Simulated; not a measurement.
## Sensitivity of the G0W0 gap of CuI (Marshite)

Aim: change settings of a G0W0 run on CuI (Marshite) and see what moves.

Calculated with an electronic-structure code; G0W0 on PBE, plane waves, PAW.

The database entry behind the starting cell differs from later determinations by our own check (about 0.15 % long (mineral sample)), so it need not match the best structure at ambient conditions.

In doubt: one-shot GW on d or f shells is unsure, so the values of those runs are not to be relied on.

## (1) Set-up

The structure is cubic, space group F-43m (No. 216). Conventional cell: a = 6.063 Å, b = 6.063 Å, c = 6.063 Å, α = 90.00°, β = 90.00°, γ = 90.00°. Cu has 4 I at 2.63 Å nearest. Nearest to I lie 4 Cu at 2.63 Å. Farther neighbours and most contacts between anions are not listed.

The cell and positions come from the Crystallography Open Database and are kept as given unless a step says otherwise. Spin-orbit coupling is left out unless a step names it. The default PAW set here is soft_2. Its files were made with PBE.

## (2) The base run: 4×4×4 mesh, 166 empty bands, screening to 120 eV

G0W0 replaces the xc potential by the self-energy, built once from these orbitals. Only a window of levels is corrected, while the sums run over the empty bands that the input names.

File input.yaml:

```yaml
crystal:
  lattice:
    - [0.0, 3.0315, 3.0315]
    - [3.0315, 0.0, 3.0315]
    - [3.0315, 3.0315, 0.0]
  atoms:
    - { symbol: Cu, position: [0.25, 0.25, 0.25] }
    - { symbol: I, position: [0.0, 0.0, 0.0] }
kpoints:
  mp_grid: { grid: [4, 4, 4] }
hamiltonian:
  xc: pbe
scf:
  occupations: { method: fixed }
gw:
  n_empty_bands: 166
  ecut_chi: 120
  qp_bands: [v2, c2]
  qp_kpoints: band_edges
  screening: { model: contour_deformation }
```

On the command line:

```sh
dft run input.yaml --threads 3 --pin off --max-ram 92160MiB --backend cuda --events-out ev --progress --plain --runs-dir out --devices 1 --max-vram 13GiB  # rebuilt from the run's record
```

Numbers of over 12 decimals in the logs are rounded to 6 here.

What it wrote:

```text
GPUs: using 1 of 1 available (devices: 1).
Engine: dft, x86_64-unknown-linux-gnu
Pseudopotentials: kind: paw
Pseudopotential: Cu, paw, valence charge 19, recommended cutoff 420 eV (normal), Cu.paw
Pseudopotential: I, paw, valence charge 17, recommended cutoff 420 eV (normal), I.paw
Functional definition: PBE
  parameter kappa = 0.804
  parameter beta = 0.066725
  exchange = pbe_x(kappa = kappa, mu = beta*pi^2/3)
  correlation = pbe_c(beta = beta)
device memory: the entry about to start is reckoned to put 1.0 GiB on a device that reports 66.0 GiB free (of which the cap on the GPU budget leaves the run 13.0 GiB)
GPU FFT provider: cuFFT
GPU libraries: cuBLAS 13.8.2, cuFFT 12.4.0, cuSOLVER 12.3.4
Crystal: 2 atoms, lattice volume = 55.719 Å³
Basis set: ecut = 420 eV, 1067 PW (Γ)
Bands: 22, of which v1, the nominal top of the filled ones, is band 18 counted from 1 (17 counted from 0)
Symmetry: 24 space group operations
Space group: F-43m (ITA 216), of the structure as read, at distance tolerance 3.8e-5 Å
k-points: 8 of 64 (time reversal used)
Non-local potential: Cu, projectors of the file, l = 0: 3, l = 1: 2, l = 2: 3, l = 3: 1
Non-local potential: I, projectors of the file, l = 0: 2, l = 1: 2, l = 2: 2, l = 3: 2
PAW form: soft (Blöchl's): semilocal exchange-correlation on the pseudo side does not see the compensation charge
PAW one-centre angular grid: Cu, 590 points (default); XC on 64 Gauss nodes
PAW one-centre angular grid: I, 590 points (default); XC on 64 Gauss nodes
Initial density: superposition of atomic densities (neutral atoms: chi_scale 0, normalization atom), corrected by the library's trained network
Initial wavefunctions: pseudopotential atomic-orbital guess
GPU buffer pool allocated for 27000 grid points (all kernels)
GPU transforms: local potential and band sums: pruned to the plane-wave sphere, on 30×30×30
Functional: x = pbe(κ = 0.804, μ = 0.219515), c = pbe(β = 0.066725)
SCF iter   1: F=—  HF=-14138.331842 eV  |F-HF|=—  |Δ(HF+E_count)|=         —  Δρ=1.70e-3  dr2=9.33e-4  ethr=1.77e-3  ⟨swp⟩=5.0  Hψ=719  notcnv=0  defer=11
preconditioner: auto → none  [insulator: Δε(μ)=1.133 eV  Ē_g=8.933 eV  n_scr=14 (ndim 8)  ℏωp=21.1 eV  f_vac=0.179  ε∞_Penn≈6.6]
SCF iter   2: F=—  HF=-14138.332143 eV  |F-HF|=—  |Δ(HF+E_count)|=   3.01e-4  Δρ=2.39e-3  dr2=1.97e-3  ethr=2.59e-6  ⟨swp⟩=3.0  Hψ=432  notcnv=0  defer=12
SCF iter   3: F=—  HF=-14138.331666 eV  |F-HF|=—  |Δ(HF+E_count)|=   4.77e-4  Δρ=2.16e-4  dr2=1.70e-5  ethr=2.59e-6  ⟨swp⟩=2.0  Hψ=323  notcnv=0  defer=12
SCF iter   4: F=—  HF=-14138.331683 eV  |F-HF|=—  |Δ(HF+E_count)|=   1.73e-5  Δρ=8.13e-5  dr2=1.52e-6  ethr=4.71e-8  ⟨swp⟩=2.0  Hψ=247  notcnv=0  defer=12
[...]
E_nonlocal   = 313.961243
  E_hartree    = 3543.703846
  E_xc         = -215.231323
  E_vxc        = -241.041692  (∫ρ·V_xc dr)
  E_paw        = -6492.674180  (= ΣΔE_a)
  E_vpaw       = -893.221270  (= ΣTr[D̂ρ^β])
  E_aug_tail   = 0.000298  (compensation charges beyond the density's cutoff)
  E_ewald      = -4154.131452
  E_smearing   = -0.000000  (= −TS)
  E_closure    = -0.000000  (closes the sum)
  Σ components = -14138.331692   (vs F -14138.331692, Δ=0.00e0)
--- Band table (eV; the first three rows and the last of 8) ---
  k-point 0: bands = [... 14 lower, 6.3142, 8.1682, 8.1682, 8.1682, 9.2866, 13.0372, 13.0372, 13.0372]
  k-point 1: bands = [... 14 lower, 6.3052, 6.8932, 7.7964, 7.7964, 10.4191, 13.5934, 13.5934, 13.6378]
  k-point 2: bands = [... 14 lower, 6.3428, 6.3878, 7.4574, 7.4574, 10.3047, 13.5813, 13.5813, 15.5510]
  k-point 7: bands = [... 14 lower, 6.2657, 6.3973, 6.5665, 6.9083, 12.6499, 12.8188, 14.1741, 14.5533]
--- G₀W₀: contour deformation, 7 samples at zero and on the imaginary axis and 2 off it, 64 q-points, 166 empty bands' worth ---
  eigenvalues of the whole cell's RPA ε∞ on this k-mesh (on a slab, of 1 + 4πα/V) = 9.4184, 9.4184, 9.4184; static W/v taken at q = 0 is 0.106175
  bands read: the sum over 184 bands ends inside a degenerate multiplet in 2 slots, whose members it reads at an even weight; the widest, k=0: bands 183 to 185 (counted from 1) at 2/3 each
  gw.qp_kpoints: band_edges: 6 of 8 stored k-points solved, in 1 pass; an edge of the gap read off the rows below is read off those points alone
    valence top: of the k-points left out ik 5 came nearest to being solved in a further pass, in band 18 (counted from 1, as in the quasiparticle table): it holds the edge there only if its correction is more favourable than any solved in that band by at least 0.681 eV; those differ by 0.050 eV
    conduction bottom: of the k-points left out ik 5 came nearest to being solved in a further pass, in band 19 (counted from 1, as in the quasiparticle table): it holds the edge there only if its correction is more favourable than any solved in that band by at least 2.079 eV; those differ by 0.324 eV
    ik  band        ε_KS         Σx   Σc(E_QP)       V_xc       Z   E_QP_lin       E_QP  E_QP is
     0    17      8.1682   -35.9175     5.5276   -29.8332  0.7020     7.5953     7.6115  root
     0    18      8.1682   -35.9175     5.5276   -29.8332  0.7020     7.5953     7.6115  root
     0    19      9.2866    -8.0614    -4.1682   -12.5033  0.7730     9.5630     9.5602  root
     0    20     13.0372    -6.6460    -4.2780   -11.1429  0.7534    13.2581    13.2560  root
     1    17      7.7964   -36.2722     5.8925   -29.7974  0.6942     7.1956     7.2142  root
     1    18      7.7964   -36.2722     5.8925   -29.7974  0.6942     7.1956     7.2142  root
     1    19     10.4191    -8.1077    -4.2092   -12.6165  0.7667    10.7223    10.7187  root
     1    20     13.5934    -7.1787    -4.3529   -11.7666  0.7455    13.8307    13.8283  root
[...]
6    17      6.6693   -41.6485     8.0987   -32.9531  0.6500     6.0498     6.0726  root
     6    18      6.6693   -41.6485     8.0987   -32.9531  0.6500     6.0498     6.0726  root
     6    19     10.8735    -9.4132    -3.1485   -12.6009  0.7687    10.9127    10.9126  root
     6    20     11.0618   -10.8944    -3.4688   -14.6263  0.7589    11.3274    11.3248  root
[key lines of the parts left out:]
SCF converged after 6 iterations
Free energy (F): -14138.331692 eV
Fermi energy:    8.168152 eV
```

Elapsed: 6.3 s, on 1 × NVIDIA H100 80GB HBM3 (shared by 6 runs) with 3 threads of AMD EPYC 7R13 (Zen 3), shared host; peak memory 1.1 GiB; 7.4 s of CPU time.

Numbers from this step:

```
bands summed                                 : 184
RPA ε∞ on this mesh (eigenvalues)            : 9.418, 9.418, 9.418
plane waves in the screening matrix          : 169
q-points in the mesh                         : 64
G0W0 gap on the mesh                         : 1.949 eV
k of the valence top                         : 0, 0, 0
k of the conduction bottom                   : 0, 0, 0
starting gap on the mesh                     : 1.118 eV
Z at the valence top                         : 0.7020
Z at the conduction bottom                   : 0.7730
least direct G0W0 gap on the computed points : 1.949 eV
```

The gap on the mesh goes from 1.12 eV to 1.95 eV, a correction of +0.83 eV. Between the two edge states, bare exchange in place of the xc potential would open the gap by 10.53 eV, and correlation takes back 9.70 eV.

## (3) Variant: accuracy level

input.yaml: that of step 2 with these lines changed.

```diff
@@ -15,4 +15,4 @@
 gw:
-  n_empty_bands: 166
-  ecut_chi: 120
+  n_empty_bands: 126
+  ecut_chi: 100
   qp_bands: [v2, c2]
@@ -20 +20,2 @@
   screening: { model: contour_deformation }
+accuracy: low
```

What it wrote:

```text
settings of this run that can trade accuracy for cost: accuracy: low. Do not mix this run's numbers with those of runs without the same settings; the input reference describes each key
GPUs: using 1 of 1 available (devices: 1).
[...]
GPU FFT provider: cuFFT
GPU libraries: cuBLAS 13.8.2, cuFFT 12.4.0, cuSOLVER 12.3.4
Crystal: 2 atoms, lattice volume = 55.719 Å³
Basis set: ecut = 420 eV, 1067 PW (Γ)
Bands: 22, of which v1, the nominal top of the filled ones, is band 18 counted from 1 (17 counted from 0)
Symmetry: 24 space group operations
[...]
k-points: 8 of 64 (time reversal used)
[...]
GPU buffer pool allocated for 27000 grid points (all kernels)
[...]
SCF iter   1: F=—  HF=-14138.331842 eV  |F-HF|=—  |Δ(HF+E_count)|=         —  Δρ=1.70e-3  dr2=9.33e-4  ethr=1.77e-3  ⟨swp⟩=5.0  Hψ=719  notcnv=0  defer=11
[...]
SCF iter   6: F=-14138.331692 eV  HF=-14138.331692 eV  |F-HF|=3.43e-8  |Δ(HF+E_count)|=   6.14e-7  Δρ=3.63e-6  dr2=6.50e-9  ethr=2.78e-10  ⟨swp⟩=6.1  Hψ=630  notcnv=0
SCF 1 converged in 6 iterations: F = -14138.331692 eV  dr2 = 6.50e-9
[...]
NSCF: frozen V_eff on 8 k-points
[...]
G₀W₀ screening: q 1/8
[... further progress lines ...]
[...]
SCF converged after 6 iterations
Free energy (F): -14138.331692 eV
[...]
Internal energy: -14138.331692 eV  (E = F + TS)
E sigma→0 (E₀):  -14138.331692 eV
Fermi energy:    8.168152 eV
[...]
--- Band table (eV; the first three rows and the last of 8) ---
  k-point 0: bands = [... 14 lower, 6.3142, 8.1682, 8.1682, 8.1682, 9.2866, 13.0372, 13.0372, 13.0372]
  k-point 1: bands = [... 14 lower, 6.3052, 6.8932, 7.7964, 7.7964, 10.4191, 13.5934, 13.5934, 13.6378]
  k-point 2: bands = [... 14 lower, 6.3428, 6.3878, 7.4574, 7.4574, 10.3047, 13.5813, 13.5813, 15.5510]
  k-point 7: bands = [... 14 lower, 6.2657, 6.3973, 6.5665, 6.9083, 12.6499, 12.8188, 14.1741, 14.5533]
[...]
0    17      8.1682   -35.9175     5.5304   -29.8332  0.7029     7.5976     7.6143  root
     0    18      8.1682   -35.9175     5.5304   -29.8332  0.7029     7.5976     7.6143  root
     0    19      9.2866    -8.0614    -4.1027   -12.5033  0.7733     9.6305     9.6257  root
     0    20     13.0372    -6.6460    -4.2380   -11.1429  0.7534    13.2991    13.2960  root
     1    17      7.7964   -36.2722     5.8900   -29.7974  0.6951     7.1919     7.2117  root
     1    18      7.7964   -36.2722     5.8900   -29.7974  0.6951     7.1919     7.2117  root
     1    19     10.4191    -8.1077    -4.1490   -12.6165  0.7671    10.7844    10.7788  root
     1    20     13.5934    -7.1787    -4.3131   -11.7666  0.7462    13.8715    13.8681  root
[...]
6    17      6.6693   -41.6485     8.0699   -32.9531  0.6510     6.0172     6.0439  root
     6    18      6.6693   -41.6485     8.0699   -32.9531  0.6510     6.0172     6.0439  root
     6    19     10.8735    -9.4132    -3.1294   -12.6009  0.7690    10.9319    10.9317  root
     6    20     11.0618   -10.8944    -3.4345   -14.6263  0.7592    11.3627    11.3591  root
```

It took 5.4 s on 1 × NVIDIA H100 80GB HBM3 (shared by 6 runs) with 3 threads; peak memory 1.1 GiB; 8.7 s of CPU time.

The G0W0 gap on the mesh is 2.011 eV.

Against the base:

```csv
setting,base,variant
empty bands,166,126
screening cutoff (eV),120,100
accuracy,-,low
```

```csv
quantity,variant,base
starting gap on the mesh,1.118,1.118
G0W0 gap on the mesh,2.011,1.949
least direct G0W0 gap on the computed points,2.011,1.949
Z at the valence top,0.703,0.702
Z at the conduction bottom,0.773,0.773
```

## (4) Variant: larger pair-density box

input.yaml: that of step 3 with these lines changed.

```diff
@@ -20,2 +20,2 @@
   screening: { model: contour_deformation }
-accuracy: low
+  ecutfock_ratio: 2
```

What it wrote:

```text
GPUs: using 1 of 1 available (devices: 1).
[...]
GPU FFT provider: cuFFT
GPU libraries: cuBLAS 13.8.2, cuFFT 12.4.0, cuSOLVER 12.3.4
Crystal: 2 atoms, lattice volume = 55.719 Å³
Basis set: ecut = 420 eV, 1067 PW (Γ)
Bands: 22, of which v1, the nominal top of the filled ones, is band 18 counted from 1 (17 counted from 0)
Symmetry: 24 space group operations
[...]
k-points: 8 of 64 (time reversal used)
[...]
GPU buffer pool allocated for 27000 grid points (all kernels)
[...]
SCF iter   1: F=—  HF=-14138.331842 eV  |F-HF|=—  |Δ(HF+E_count)|=         —  Δρ=1.70e-3  dr2=9.33e-4  ethr=1.77e-3  ⟨swp⟩=5.0  Hψ=719  notcnv=0  defer=11
[...]
SCF iter   6: F=-14138.331692 eV  HF=-14138.331692 eV  |F-HF|=3.43e-8  |Δ(HF+E_count)|=   6.14e-7  Δρ=3.63e-6  dr2=6.50e-9  ethr=2.78e-10  ⟨swp⟩=6.1  Hψ=630  notcnv=0
SCF 1 converged in 6 iterations: F = -14138.331692 eV  dr2 = 6.50e-9
[...]
G₀W₀ screening: q 1/8
[... further progress lines ...]
[...]
SCF converged after 6 iterations
Free energy (F): -14138.331692 eV
[...]
Internal energy: -14138.331692 eV  (E = F + TS)
E sigma→0 (E₀):  -14138.331692 eV
Fermi energy:    8.168152 eV
[...]
--- Band table (eV; the first three rows and the last of 8) ---
  k-point 0: bands = [... 14 lower, 6.3142, 8.1682, 8.1682, 8.1682, 9.2866, 13.0372, 13.0372, 13.0372]
  k-point 1: bands = [... 14 lower, 6.3052, 6.8932, 7.7964, 7.7964, 10.4191, 13.5934, 13.5934, 13.6378]
  k-point 2: bands = [... 14 lower, 6.3428, 6.3878, 7.4574, 7.4574, 10.3047, 13.5813, 13.5813, 15.5510]
  k-point 7: bands = [... 14 lower, 6.2657, 6.3973, 6.5665, 6.9083, 12.6499, 12.8188, 14.1741, 14.5533]
[...]
0    17      8.1682   -35.9175     5.5301   -29.8332  0.7030     7.5979     7.6140  root
     0    18      8.1682   -35.9175     5.5301   -29.8332  0.7030     7.5979     7.6140  root
     0    19      9.2866    -8.0614    -4.1021   -12.5033  0.7733     9.6310     9.6263  root
     0    20     13.0372    -6.6460    -4.2380   -11.1429  0.7535    13.2991    13.2961  root
     1    17      7.7964   -36.2722     5.8893   -29.7974  0.6951     7.1920     7.2110  root
     1    18      7.7964   -36.2722     5.8893   -29.7974  0.6951     7.1920     7.2110  root
     1    19     10.4191    -8.1077    -4.1487   -12.6165  0.7670    10.7846    10.7791  root
     1    20     13.5934    -7.1787    -4.3135   -11.7666  0.7456    13.8711    13.8677  root
[...]
6    17      6.6693   -41.6485     8.0693   -32.9531  0.6509     6.0174     6.0432  root
     6    18      6.6693   -41.6485     8.0693   -32.9531  0.6509     6.0174     6.0432  root
     6    19     10.8735    -9.4132    -3.1293   -12.6009  0.7689    10.9320    10.9319  root
     6    20     11.0618   -10.8944    -3.4343   -14.6263  0.7592    11.3629    11.3593  root
```

Wall time 6.7 s (1 × NVIDIA H100 80GB HBM3 (shared by 6 runs) with 3 threads); peak memory 1.1 GiB.

The G0W0 gap on the mesh is 2.012 eV.

Against the base:

```csv
setting,base,variant
empty bands,166,126
screening cutoff (eV),120,100
ecutfock ratio,-,2
```

```csv
quantity,variant,base
starting gap on the mesh,1.118,1.118
G0W0 gap on the mesh,2.012,1.949
least direct G0W0 gap on the computed points,2.012,1.949
Z at the valence top,0.703,0.702
Z at the conduction bottom,0.773,0.773
```

## (5) Outcome

| Property | Result |
| --- | --- |
| base | 1.95 eV, 6.3 s |
| accuracy level | 2.01 eV, 5.4 s |
| larger pair-density box | 2.01 eV, 6.7 s |

What this shows: Accuracy level: the gap moves by +0.06 eV. The variant differs from the base in empty bands, screening cutoff and accuracy together, so the change can't be laid to one of them. Larger pair-density box: the gap moves by +0.06 eV. The variant differs from the base in empty bands, screening cutoff and ecutfock ratio together, so the change can't be laid to one of them. All runs here use a coarse mesh and modest cutoffs; they test settings and are not final values. A d shell, filled or nearly so, lies near the gap. One-shot GW converges very slowly in bands there, not always from below, and on a semilocal start the gap tends to come out low; starts rich in exact exchange can overshoot instead. The many-body steps are scalar-relativistic: spin-orbit coupling is not in them.

[Paths, hosts, dates, memory and timing lines, banners, echoed tables and standing remarks are left out of the program output.]

[Logs are printed without paths, hosts, clocks, repeated set-up lines and the standing remarks that a program may print on its own settings, such as how far it seeks lower states.]

[Runs of the session that timed out or met a known fault of the program may be left out.]

[Cells called generated may have been cut or substituted from an entry of the Crystallography Open Database or the Materials Project.]

[Hosts, paths, dates, database ids (printed as entryN), source tags and the programs' standing remarks are cut or masked in the printed files.]
